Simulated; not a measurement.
**Be2C (Fm-3m): phonons and vibrational spectra**

Aim: the vibrations of Be2C (Fm-3m), their spectra, and whether the structure is stable.

Main program and level: unnamed code; DFT PBE, scalar-relativistic, plane waves, PAW; PAW set soft_1.

The database entry behind the starting cell differs from later determinations by our own check (0.1 to 0.3 % short, probably kX units), so it need not match the best structure at ambient conditions.

### Step 1. Starting point

The structure is cubic, space group Fm-3m (No. 225). The conventional cell has a = 4.330 Å, b = 4.330 Å, c = 4.330 Å, α = 90.00°, β = 90.00°, γ = 90.00°. Be has 4 C at 1.87 Å nearest. Nearest to C lie 8 Be at 1.87 Å. Farther neighbours are not listed.

### Step 2. Relaxation

The cell and atoms are relaxed, since residual forces and stress would shift the frequencies.

File input.yaml:

```yaml
crystal:
  lattice:
    - [0.0, 2.165, 2.165]
    - [2.165, 0.0, 2.165]
    - [2.165, 2.165, 0.0]
  atoms:
    - { symbol: Be, position: [0.25, 0.25, 0.25] }
    - { symbol: Be, position: [0.75, 0.75, 0.75] }
    - { symbol: C, position: [0.0, 0.0, 0.0] }
kpoints:
  mp_grid: { grid: [12, 12, 12] }
hamiltonian:
  xc: pbe
  pseudopotentials: { kind: paw, paw: { folder: soft_1 } }
scf:
  occupations: { method: gaussian, width: 0.02 }
output:
  forces: true
  stress: true
  eigenvalues: true
relax:
  adjacent_minimum: "off"
  f_tol: 0.005
  max_steps: 80
  cell: { stress_tol: 0.05 }
```

On the command line:

```bash
> dft run input.yaml --threads 4 --pin off --max-ram 10240MiB --backend cpu --events-out ev --progress --plain --runs-dir out
```

Numbers of over 12 decimals in the logs are rounded to 6 here.

The program printed:

```text
Engine: dft, aarch64-unknown-linux-gnu
Pseudopotentials: kind: paw
Pseudopotential: Be, paw, valence charge 2, recommended cutoff 420 eV (normal), soft_1/Be.paw
Pseudopotential: C, paw, valence charge 4, recommended cutoff 420 eV (normal), soft_1/C.paw
Functional definition: PBE
  parameter kappa = 0.804
  parameter beta = 0.066725
  exchange = pbe_x(kappa = kappa, mu = beta*pi^2/3)
  correlation = pbe_c(beta = beta)
Crystal: 3 atoms, lattice volume = 20.296 Å³
Basis set: ecut = 420 eV, 411 PW (Γ), exchange–correlation on 48×48×48 points (8 copies of the dense FFT grid, shifted against one another)
Bands: 8, of which v1, the nominal top of the filled ones, is band 4 counted from 1 (3 counted from 0)
Symmetry: 48 space group operations
Space group: Fm-3m (ITA 225), of the structure as read, at distance tolerance 2.7e-5 Å
k-points: 72 of 1728
Non-local potential: Be, projectors of the file, l = 0: 2, l = 1: 2, l = 2: 1
Non-local potential: C, projectors of the file, l = 0: 2, l = 1: 2, l = 2: 1
PAW form: soft (Blöchl's): semilocal exchange-correlation on the pseudo side does not see the compensation charge
PAW one-centre angular grid: Be, 110 points (default); XC on 64 Gauss nodes
PAW one-centre angular grid: C, 110 points (default); XC on 64 Gauss nodes
Initial density: superposition of atomic densities (chi_scale 0.1, normalization cell, long waves kept (reshape's long-wave potential 0.00 eV rms))
Initial wavefunctions: pseudopotential atomic-orbital guess
Functional: x = pbe(κ = 0.804, μ = 0.219515), c = pbe(β = 0.066725)
SCF iter   1: F=—  HF=-437.895338 eV  |F-HF|=—  |Δ(HF+E_count)|=         —  Δρ=9.12e-2  dr2=2.26e0  ethr=3.10e-3  ⟨swp⟩=5.6  Hψ=4186  notcnv=0
preconditioner: auto → none  [insulator: Δε(μ)=2.373 eV  Ē_g=14.310 eV  σ=0.020 eV  W_gap=1.00  n_scr=0 (ndim 8)  ℏωp=23.3 eV  f_vac=0.000  D(μ)=0.00/eV (n_scr^D=0)  ε∞_Penn≈3.7]
SCF iter   2: F=—  HF=-437.221500 eV  |F-HF|=—  |Δ(HF+E_count)|=   6.74e-1  Δρ=3.47e-2  dr2=1.69e-1  ethr=3.10e-3  ⟨swp⟩=2.1  Hψ=1717  notcnv=0
SCF iter   3: F=—  HF=-437.178563 eV  |F-HF|=—  |Δ(HF+E_count)|=   4.29e-2  Δρ=1.30e-2  dr2=2.56e-2  ethr=2.11e-3  ⟨swp⟩=2.7  Hψ=1087  notcnv=0
SCF iter   4: F=—  HF=-437.176689 eV  |F-HF|=—  |Δ(HF+E_count)|=   1.87e-3  Δρ=2.00e-3  dr2=7.07e-4  ethr=3.20e-4  ⟨swp⟩=2.0  Hψ=857  notcnv=0
SCF iter   5: F=—  HF=-437.176760 eV  |F-HF|=—  |Δ(HF+E_count)|=   7.16e-5  Δρ=2.03e-4  dr2=6.43e-6  ethr=8.83e-6  ⟨swp⟩=1.7  Hψ=751  notcnv=0
SCF iter   6: F=—  HF=-437.176736 eV  |F-HF|=—  |Δ(HF+E_count)|=   2.43e-5  Δρ=1.10e-5  dr2=1.89e-8  ethr=1.25e-9  ⟨swp⟩=3.0  Hψ=2199  notcnv=0
SCF iter   7: F=-437.176736 eV  HF=-437.176736 eV  |F-HF|=5.08e-11  |Δ(HF+E_count)|=   4.41e-9  Δρ=1.34e-6  dr2=2.10e-10  ethr=2.36e-10  ⟨swp⟩=1.5  Hψ=1754  notcnv=0
SCF 1 converged in 7 iterations: F = -437.176736 eV  dr2 = 2.10e-10
  greatest PAW one-centre occupation: 0.624 electrons in one spin orbital (limit 2), on the C atom at site 2 (counted from 0), in its partial waves of l = 0
relax step   1: F+E_penalty+E_count = -437.17673581 eV  Δ(F+E_penalty+E_count) = +0.000e0 eV  max|allowed force component| = 1.234e-17 eV/Å  Δτ_max = 0.0000 Å  P = -0.317 GPa  Ω = 20.296 Å³  (7 SCF iters, dr2 threshold 1.00e-7 eV, accepted)
Crystal: 3 atoms, lattice volume = 20.281 Å³
Initial density: handed on by an earlier stage of this run
Initial wavefunctions: those handed on with the density
iter 1 solved again at ethr=3.38e-8 eV; its pass at ethr=3.10e-3 eV (dr2=2.70e-6 eV) is discarded
SCF iter   1: F=—  HF=-437.176800 eV  |F-HF|=—  |Δ(HF+E_count)|=         —  Δρ=1.02e-4  dr2=2.70e-6  ethr=3.38e-8  ⟨swp⟩=1.0  Hψ=4474  notcnv=0
preconditioner: auto → none  [insulator: Δε(μ)=1.173 eV  Ē_g=13.907 eV  σ=0.020 eV  W_gap=1.00  n_scr=0 (ndim 8)  ℏωp=23.3 eV  f_vac=0.000  D(μ)=0.00/eV (n_scr^D=0)  ε∞_Penn≈3.8]
SCF iter   2: F=-437.176772 eV  HF=-437.176772 eV  |F-HF|=7.87e-8  |Δ(HF+E_count)|=   2.77e-5  Δρ=3.17e-5  dr2=1.71e-7  ethr=3.14e-9  ⟨swp⟩=2.8  Hψ=2110  notcnv=0
SCF 2 converged in 2 iterations: F = -437.176772 eV  dr2 = 1.71e-7
  greatest PAW one-centre occupation: 0.625 electrons in one spin orbital (limit 2), on the C atom at site 2 (counted from 0), in its partial waves of l = 0
relax step   2: F+E_penalty+E_count = -437.17677236 eV  Δ(F+E_penalty+E_count) = -3.656e-5 eV  max|allowed force component| = 9.792e-17 eV/Å  Δτ_max = 0.0000 Å  P = -0.172 GPa  Ω = 20.281 Å³  energy of the carried Pulay correction = +1.450e-5 eV  (2 SCF iters, dr2 threshold 2.51e-7 eV, accepted)
Crystal: 3 atoms, lattice volume = 20.264 Å³
iter 1 solved again at ethr=4.24e-8 eV; its pass at ethr=3.10e-3 eV (dr2=3.39e-6 eV) is discarded
SCF iter   1: F=—  HF=-437.176827 eV  |F-HF|=—  |Δ(HF+E_count)|=         —  Δρ=1.12e-4  dr2=3.39e-6  ethr=4.24e-8  ⟨swp⟩=1.0  Hψ=4474  notcnv=0
preconditioner: auto → none  [insulator: Δε(μ)=1.173 eV  Ē_g=13.915 eV  σ=0.020 eV  W_gap=1.00  n_scr=0 (ndim 8)  ℏωp=23.3 eV  f_vac=0.000  D(μ)=0.00/eV (n_scr^D=0)  ε∞_Penn≈3.8]
SCF iter   2: F=—  HF=-437.176799 eV  |F-HF|=—  |Δ(HF+E_count)|=   2.77e-5  Δρ=4.36e-5  dr2=3.23e-7  ethr=4.23e-8  ⟨swp⟩=2.6  Hψ=823  notcnv=0
SCF iter   3: F=-437.176799 eV  HF=-437.176799 eV  |F-HF|=1.98e-9  |Δ(HF+E_count)|=   3.53e-8  Δρ=1.72e-5  dr2=6.46e-8  ethr=9.20e-10  ⟨swp⟩=4.1  Hψ=1734  notcnv=0
SCF 3 converged in 3 iterations: F = -437.176799 eV  dr2 = 6.46e-8
relax step   3: F+E_penalty+E_count = -437.17679877 eV  Δ(F+E_penalty+E_count) = -2.641e-5 eV  max|allowed force component| = 1.264e-16 eV/Å  Δτ_max = 0.0000 Å  P = -0.002 GPa  Ω = 20.264 Å³  energy of the carried Pulay correction = +3.158e-5 eV  (3 SCF iters, dr2 threshold 7.36e-8 eV, accepted)
Initial wavefunctions: pseudopotential atomic-orbital guess (no wavefunctions were taken with the density)
iter 1 solved again at ethr=2.04e-8 eV; its pass at ethr=3.10e-3 eV (dr2=1.64e-6 eV) is discarded
SCF iter   1: F=—  HF=-437.176817 eV  |F-HF|=—  |Δ(HF+E_count)|=         —  Δρ=1.76e-5  dr2=6.58e-8  ethr=2.04e-8  ⟨swp⟩=2.9  Hψ=5940  notcnv=0
preconditioner: auto → none  [insulator: Δε(μ)=1.172 eV  Ē_g=13.914 eV  σ=0.020 eV  W_gap=1.00  n_scr=0 (ndim 8)  ℏωp=23.3 eV  f_vac=0.000  D(μ)=0.00/eV (n_scr^D=0)  ε∞_Penn≈3.8]
SCF iter   2: F=—  HF=-437.176790 eV  |F-HF|=—  |Δ(HF+E_count)|=   2.67e-5  Δρ=8.78e-6  dr2=1.43e-8  ethr=8.23e-10  ⟨swp⟩=2.1  Hψ=865  notcnv=0
SCF iter   3: F=—  HF=-437.176790 eV  |F-HF|=—  |Δ(HF+E_count)|=   2.43e-9  Δρ=3.28e-6  dr2=2.66e-9  ethr=1.79e-10  ⟨swp⟩=2.1  Hψ=860  notcnv=0
SCF iter   4: F=-437.176790 eV  HF=-437.176790 eV  |F-HF|=1.17e-11  |Δ(HF+E_count)|=  7.33e-10  Δρ=3.34e-7  dr2=1.01e-11  ethr=1.00e-12  ⟨swp⟩=4.1  Hψ=2481  notcnv=0
SCF 4 converged in 4 iterations: F = -437.176790 eV  dr2 = 1.01e-11
relax step   4: F+E_penalty+E_count = -437.17678983 eV  Δ(F+E_penalty+E_count) = +8.941e-6 eV  max|allowed force component| = 6.476e-17 eV/Å  Δτ_max = 0.0000 Å  P = -0.004 GPa  Ω = 20.264 Å³  stress off target by 4.43e-3 GPa  SCF on the basis re-selected at this cell (its energy is not comparable with the rows above)  (4 SCF iters)
basis re-selected at this cell: Δ(F+E_penalty+E_count) = +8.941e-6 eV, ΔP = -0.002 GPa vs the last step (what re-selecting the basis moved, of the pressure what is left beyond the Pulay correction that the steps carried, after the strain that the cell walked since its last selection, with what the two solves' SCF thresholds leave and, on support functions, any second-order correction that the steps lacked; it is no m [...]
SCF converged after 4 iterations
Free energy (F): -437.176790 eV
Harris-Foulkes:  -437.176790 eV  (|F-HF|=1.17e-11)
Internal energy: -437.176790 eV  (E = F + TS)
E sigma→0 (E₀):  -437.176790 eV
Fermi energy:    10.183278 eV
--- Per-component energies (eV) ---
  E_band       = 25.291650
  E_kinetic    = 133.494522
  E_local      = -80.529782  (includes V_loc(G=0)·N_el)
  E_nonlocal   = 30.330594
  E_hartree    = 27.231854
  E_xc         = -89.551045
  E_vxc        = -101.657168  (∫ρ·V_xc dr)
  E_paw        = -217.896345  (= ΣΔE_a)
  E_vpaw       = -10.810233  (= ΣTr[D̂ρ^β])
  E_aug_tail   = 0.000015  (compensation charges beyond the density's cutoff)
  E_ewald      = -240.256602
  E_smearing   = -0.000000  (= −TS)
  E_closure    = 0.000000  (closes the sum)
  Σ components = -437.176790   (vs F -437.176790, Δ=0.00e0)
--- Forces (eV/Å), atoms counted from 1 ---
  atom   1  Be    -0.00000000     0.00000000     0.00000000
  atom   2  Be     0.00000000    -0.00000000    -0.00000000
  atom   3  C      0.00000000    -0.00000000    -0.00000000
  max |Σ_I F_I| component: 1.16e-17 eV/Å
--- Stress (GPa, compression-positive) ---
       -0.004431      -0.000000      -0.000000
       -0.000000      -0.004431      -0.000000
       -0.000000      -0.000000      -0.004431
  P = ⅓ Tr σ = -0.0044 GPa (-0.044 kbar)
--- Band table (eV; the first three rows and the last of 72) ---
  k-point 0: bands = ["-5.4401", "9.5971", "9.5971", "9.5971", "13.7405", "13.7405", "13.7405", "16.3519"]
  k-point 1: bands = ["-5.3292", "8.6201", "9.3775", "9.3775", "14.0616", "14.0616", "14.3766", "16.6167"]
  k-point 2: bands = ["-4.9994", "6.7416", "8.9066", "8.9066", "14.7105", "14.7105", "15.2139", "17.3699"]
  k-point 71: bands = ["-1.5026", "3.3419", "3.6941", "3.6941", "15.3216", "17.7420", "19.1370", "19.1370"]
--- Relaxed structure (3 steps of the walk, 3 accepted, 1 SCFs on fresh bases) ---
  F+E_penalty+E_count = -437.17678983 eV   max|allowed force component| = 6.476e-17 eV/Å   (the final SCF, on the basis selected at the relaxed cell)
  cell:  # Å, volume = 20.2642 Å³
    - [0, 2.163881, 2.163881]
    - [2.163881, 0, 2.163881]
    - [2.163881, 2.163881, 0]
  atoms:
    - { symbol: Be, position: [0.25, 0.25, 0.25] }
    - { symbol: Be, position: [0.750000, 0.750000, 0.750000] }
    - { symbol: C, position: [0, 0, 0] }
```

Wall time 1.2 s (4 threads of Arm Neoverse V2, shared host); peak memory 0.38 GiB.

Little changed from the start: no atom moved by 0.005 Å and no cell edge by 0.1 %.

This step gave:

- pressure: -0.004431 GPa
- gap on the k-mesh: 1.172 eV
- volume per atom: 6.755 Å³
- direct gap on mesh: 4.143 eV

In this step the volume went from 6.77 to 6.75 Å³/atom.

### Step 3. Relaxing to small forces for the phonons

Phonons need a cell at rest on their own settings, so the relaxation is repeated with tight tolerances on forces and stress, using the mesh and the filling of the phonon run that follows.

input.yaml, the sections that differ from step 2:

```yaml
crystal:
  lattice:
    - [0.0, 2.1638806604, 2.1638806604]
    - [2.1638806604, 0.0, 2.1638806604]
    - [2.1638806604, 2.1638806604, 0.0]
  atoms:
    - { symbol: Be, position: [0.25, 0.25, 0.25] }
    - { symbol: Be, position: [0.75, 0.75, 0.75] }
    - { symbol: C, position: [0.0, 0.0, 0.0] }
scf:
  occupations: { method: fixed }
relax:
  adjacent_minimum: "off"
  f_tol: 0.001
  max_steps: 60
  cell: { stress_tol: 0.01 }
# kpoints, hamiltonian, output: as in step 2
```

The program printed:

```text
[...]
Crystal: 3 atoms, lattice volume = 20.264 Å³
Basis set: ecut = 420 eV, 411 PW (Γ), exchange–correlation on 48×48×48 points (8 copies of the dense FFT grid, shifted against one another)
Bands: 8, of which v1, the nominal top of the filled ones, is band 4 counted from 1 (3 counted from 0)
Symmetry: 48 space group operations
[...]
k-points: 72 of 1728
[...]
--- Relaxed structure (1 steps of the walk, 1 accepted, 1 SCFs on fresh bases) ---
[...]
cell:  # Å, volume = 20.2642 Å³
    - [0.0, 2.1638806604, 2.1638806604]
    - [2.1638806604, 0.0, 2.1638806604]
    - [2.1638806604, 2.1638806604, 0.0]
  atoms:
    - { symbol: Be, position: [0.25, 0.25, 0.25] }
    - { symbol: Be, position: [0.750000, 0.750000, 0.750000] }
    - { symbol: C, position: [0.0, 0.0, 0.0] }
[key lines of the parts left out:]
SCF converged after 5 iterations
Free energy (F): -437.176790 eV
Fermi energy:    9.597105 eV
P = ⅓ Tr σ = -0.0045 GPa (-0.045 kbar)
```

Run time: 0.7 s. Hardware: 4 threads; peak memory 0.37 GiB.

Little changed from the start: no atom moved by 0.005 Å and no cell edge by 0.1 %.

This step gave:

```yaml
pressure: -0.004452 GPa
```

The forces vanish by symmetry and the pressure is -0.004 GPa, within the tolerances set. The cell now holds 6.75 Å³/atom.

### Step 4. Linear response at the zone centre

The zone centre comes first: it holds the modes that light can see, as far as symmetry allows. The response to a homogeneous field gives the Born charges and the dielectric tensor.

Changes to input.yaml since step 3:

```diff
@@ -17,9 +17,6 @@
 output:
-  forces: true
-  stress: true
   eigenvalues: true
-relax:
-  adjacent_minimum: "off"
-  f_tol: 0.001
-  max_steps: 60
-  cell: { stress_tol: 0.01 }
+phonons:
+  method: dfpt
+  dielectric: true
+  rigid_motions: translations
```

The program printed:

```text
[...]
Crystal: 3 atoms, lattice volume = 20.264 Å³
Basis set: ecut = 420 eV, 411 PW (Γ), exchange–correlation on 48×48×48 points (8 copies of the dense FFT grid, shifted against one another)
Bands: 8, of which v1, the nominal top of the filled ones, is band 4 counted from 1 (3 counted from 0)
Symmetry: 48 space group operations
k-points: 280 of 1728 (irreducible under 4 space group operations, time reversal used)
[...]
SCF iter   1: F=—  HF=-437.897118 eV  |F-HF|=—  |Δ(HF+E_count)|=         —  Δρ=9.14e-2  dr2=2.27e0  ethr=3.10e-3  ⟨swp⟩=4.8  Hψ=14790  notcnv=0  defer=201
[...]
SCF iter   8: F=-437.176790 eV  HF=-437.176790 eV  |F-HF|=1.14e-13  |Δ(HF+E_count)|=  5.67e-11  Δρ=4.37e-8  dr2=3.15e-13  ethr=1.25e-12  ⟨swp⟩=5.7  Hψ=9663  notcnv=0
SCF 1 converged in 8 iterations: F = -437.176790 eV  dr2 = 3.15e-13
[...]
NSCF: frozen V_eff on 1 k-points
DFPT response loops at Γ: preconditioner auto → none (the input reference at scf.mixing.eps_inf says where Resta's filter doesn't serve); β = 0.50; Broyden in place of MSR1
── the response to a field inside a basis, on 12×12×12 k-points: an SCF that follows is theirs, and a resumed run solves both again ──
Bands: 5, of which v1, the nominal top of the filled ones, is band 4 counted from 1 (3 counted from 0)
k-points: 182 of 1728 (irreducible under 12 space group operations)
[...]
Eigensolver: Dense (182 Hₖ)
SCF iter   1: F=—  HF=-437.177042 eV  |F-HF|=—  |Δ(HF+E_count)|=         —  Δρ=1.71e-4  dr2=7.84e-7  ethr=1.00e-1
[...]
SCF iter   3: F=-437.177044 eV  HF=-437.177044 eV  |F-HF|=2.93e-8  |Δ(HF+E_count)|=   6.24e-7  Δρ=1.89e-5  dr2=5.39e-8  ethr=2.60e-9
SCF 1 converged in 3 iterations: F = -437.177044 eV  dr2 = 5.39e-8
[...]
SCF converged after 8 iterations
Free energy (F): -437.176790 eV
[...]
Internal energy: -437.176790 eV  (E = F + TS)
E sigma→0 (E₀):  -437.176790 eV
Fermi energy:    9.597105 eV
[...]
--- Band table (eV; the first three rows and the last of 280) ---
[...]
--- Phonons (Γ-DFPT): 2 representative perturbations + reference, on 280 of 1728 k-points (Σ response iterations 7) ---
  k mesh reduced under 4 symmetry operations, with k and −k counted as one. Each operation leaves every solved perturbation unchanged. A smaller set is not considered because the run solves the response to a homogeneous field
  ASR residual: 2.657e-5 → 0.000e0 eV/Å²; symmetrization residual: 9.813e-8 eV/Å²
  ASR residual per site (eV/Å²): 5.03e-6 5.03e-6 2.66e-5
  Γ frequencies (cm⁻¹): 0.00 0.00 0.00 634.81 634.81 634.81 695.89 695.89 695.89
  ε∞ (high-frequency dielectric tensor):
        6.973599     0.000000    -0.000000
        0.000000     6.973599     0.000000
       -0.000000     0.000000     6.973599
  ε⁰ (static dielectric tensor: ions relaxed, cell fixed):
       14.904259     0.000000    -0.000000
        0.000000    14.904259     0.000000
       -0.000000     0.000000    14.904259
  ε⁰ − ε∞ (ionic part):
        7.930660     0.000000    -0.000000
        0.000000     7.930660     0.000000
       -0.000000     0.000000     7.930660
  softest optical mode at Γ: 634.81 cm⁻¹; the repairs (sum rule, projections) moved no ω² at Γ by more than (0.79 cm⁻¹)²
  Born effective charges Z* (e; rows j = field, columns β = displacement):
    site 0:
         1.54002   -0.00000   -0.00000
         0.00000    1.54002    0.00000
         0.00000    0.00000    1.54002
    site 1:
         1.54002   -0.00000    0.00000
         0.00000    1.54002   -0.00000
        -0.00000    0.00000    1.54002
    site 2:
        -3.08004    0.00000    0.00000
        -0.00000   -3.08004    0.00000
         0.00000   -0.00000   -3.08004
  Z* charge neutrality: 8.092e-4 e pre-enforcement
  solved inside a basis spanned on kpoints, on 12×12×12 k-points, its susceptibility summed on 16×16×16: ε∞ is read to err by 2.0e-2, Z* by 1.0e-2 e (field_mesh: kpoints solves on kpoints); Z* is corrected for what the basis lacks
  optical modes at Γ without the LO–TO term, one row a degenerate level:
      ω (cm⁻¹)  modes    IR ((D/Å)²/amu)
        634.81      3            91.0940
        695.89      3             0.0000
  optical modes at Γ + LO–TO along q̂ = [1.0000, 0.0000, 0.0000]:
      ω (cm⁻¹)  modes    IR ((D/Å)²/amu)
        634.81      2            60.7293
        695.89      3             0.0000
        928.05      1            30.3647
  optical modes at Γ + LO–TO along q̂ = [0.0000, 1.0000, 0.0000]:
      ω (cm⁻¹)  modes    IR ((D/Å)²/amu)
        634.81      2            60.7293
        695.89      3             0.0000
        928.05      1            30.3647
  optical modes at Γ + LO–TO along q̂ = [0.0000, 0.0000, 1.0000]:
      ω (cm⁻¹)  modes    IR ((D/Å)²/amu)
        634.81      2            60.7293
        695.89      3             0.0000
        928.05      1            30.3647
```

Run time: 9.6 s. Hardware: 4 threads; peak memory 0.63 GiB; 35 s of CPU time.

This step gave:

| Item | Value |
| --- | --- |
| sum-rule residual before enforcement | 2.66e-5 eV/Å² |
| miss of the charge sum rule | 8.09e-4 e |
| estimated error of the dielectric tensor | 0.01968 |
| estimated error of the Born charges | 0.01034 e |
| point group | m-3m |
| highest optical mode at the zone centre (no LO-TO term) | 695.9 cm⁻¹ |
| lowest optical zone-centre mode | 634.8 cm⁻¹ |
| mean high-frequency dielectric constant | 6.974 |
| largest Born charge (third of the trace) | -3.08 e |
| mean static dielectric constant | 14.90 |
| top of the zone-centre spectrum with the field | 928.0 cm⁻¹ |

Without the LO-TO term. Patterns of degenerate modes are one choice out of their space. The modes at Γ (shares of kinetic energy by element, %):

```csv
mode,frequency (cm⁻¹),symmetry,Be %,C %
1,0.0,acoustic,60,40
2,0.0,acoustic,60,40
3,0.0,acoustic,60,40
4,634.8,T1u,40,60
5,634.8,T1u,40,60
6,634.8,T1u,40,60
7,695.9,T2g,100,0
8,695.9,T2g,100,0
9,695.9,T2g,100,0
```

Displacements in mode 6 (634.8 cm⁻¹), the largest set to 1:
```
Be1  0.27 -0.03 -0.67
Be2  0.27 -0.03 -0.67
C3  -0.41  0.04  1.00
```

Displacements in mode 8 (695.9 cm⁻¹), the largest set to 1:
```
Be1  0.52  0.57 -1.00
Be2 -0.52 -0.57  1.00
C3   0.00  0.00  0.00
```

Optical modes at the zone centre, without and with the macroscopic field of the longitudinal modes; each column is sorted by frequency, so a row need not hold one and the same mode. Modes with and without the field, by row:

```csv
rank among optical modes,no field (cm⁻¹),"q along (1, 0, 0) (cm⁻¹)"
1,634.8,634.8
2,634.8,634.8
3,634.8,695.9
4,695.9,695.9
5,695.9,695.9
6,695.9,928
```

Born charge (rows field, columns displacement) (e), principal values of the symmetric part by kind of site:

```csv
atom,atoms with these values,low,middle,high,mean
Be1,2,1.54,1.54,1.54,1.54
C3,1,-3.08,-3.08,-3.08,-3.08
```

In full for Be1:

```
1.54 0.00 0.00
0.00 1.54 0.00
0.00 0.00 1.54
```

High-frequency dielectric tensor:

```
6.97 0.00 0.00
0.00 6.97 0.00
0.00 0.00 6.97
```

Static dielectric tensor (ions relaxed, fixed cell):

```
14.90  0.00  0.00
 0.00 14.90  0.00
 0.00  0.00 14.90
```

Transverse modes. Lines of the infrared spectrum (strongest = 100):

```csv
position (cm⁻¹),label,relative intensity
635,T1u,100
696,T2g,0.0
```

Before it was imposed, the acoustic sum rule was missed by 2.7e-5 eV/Å² and the charge sum rule by 8.1e-4 e. Small misses are needed for a sound result but don't prove that mesh and cutoff are converged. The lowest optical mode is real, 635 cm⁻¹.

[end of part 1 of 2]

[Logs are printed without paths, hosts, clocks, repeated set-up lines and the standing remarks that a program may print on its own settings, such as how far it seeks lower states.]

[Hosts, paths, dates, database ids (printed as entryN), source tags and the programs' standing remarks are cut or masked in the printed files.]
